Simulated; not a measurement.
# AlP (F-43m): optical mode 2 T2, singlet against strain, fitted and tested on a withheld row

The database entry behind the starting cell differs from later determinations by our own check (0.1 to 0.3 % short, probably kX units), so it need not match the best structure at ambient conditions.

System: AlP (F-43m), 1 Al and 1 P in the cell. From the study “AlP (F-43m): modes against uniaxial strain along [001]”.

Method: DFT PBE, scalar-relativistic, plane waves, PAW; PAW set soft_1. Settings shared by all rows: cutoff 420 eV. These are harmonic frequencies at zero temperature: anharmonic shifts, linewidths and thermal expansion are left out. Only the zone centre was solved, so an instability at another wavevector cannot show here.

Without the LO-TO term; optical modes are counted from below at rest and tracked from member to member by their patterns, and modes that stay within 0.3 cm⁻¹ of each other stand once; labels, where given, are those at rest; the edges not held and the atoms are relaxed in each cell.

Results; the value marked ? is withheld:

```tsv
strain (%)	optical mode 2 T2, singlet (cm⁻¹)
-4	426.21
-3	426.79
-2	?
-1	426.92
0	426.46
1	425.60
2	424.40
3	422.82
4	420.86
```

Q: What optical mode 2 T2, singlet should the row at strain = -2 % hold? Fit a suitable law to the other rows.

**Law.** A mode that keeps its pattern shifts smoothly with strain, linearly at first; a cubic holds the slope and its change. In symbols, ω = c0 + c1 x + c2 x² + c3 x³, x in %, with optical mode 2 T2, singlet in cm⁻¹.

**Fit.** Least squares on 8 rows gives c0 = 426.447, c1 = -0.65549, c2 = -0.18214 and c3 = -8.0921e-4.

```tsv
strain (%)	computed	fit	computed − fit
-4	426.21	426.207	0.003
-3	426.79	426.796	-0.006
-1	426.92	426.921	-0.001
0	426.46	426.447	0.013
1	425.60	425.609	-0.009
2	424.40	424.401	-0.001
3	422.82	422.819	0.001
4	420.86	420.859	0.001
```

At zero strain the mode shifts by -0.655 cm⁻¹, or -0.154 %, for each percent of strain.

**Prediction.** At strain = -2 % the law predicts 427.036 cm⁻¹. The computed value is 427.03 cm⁻¹, within one unit of its last digit of the prediction. The row lies between fitted rows, so this is an interpolation. The miss is of the size of the rounding of the printed values.

Wall times in the study that this comes from, which may hold more runs than are used here (PBE, AlP, 2 atoms, cutoff 420 eV), all on 4 threads of Arm Neoverse V2, shared host:

| run | k-mesh | runs | wall time |
| --- | --- | --- | --- |
| cell relaxation | 8×8×8 | 1 | 1.5 s |
| cell relaxation | 12×12×12 | 9 | 1.5 to 5.5 s each |
| DFPT phonons | 12×12×12 | 9 | 14 to 46 s each |

[Logs are printed without paths, hosts, clocks, repeated set-up lines and the standing remarks that a program may print on its own settings, such as how far it seeks lower states.]

[Hosts, paths, dates, database ids (printed as entryN), source tags and the programs' standing remarks are cut or masked in the printed files.]
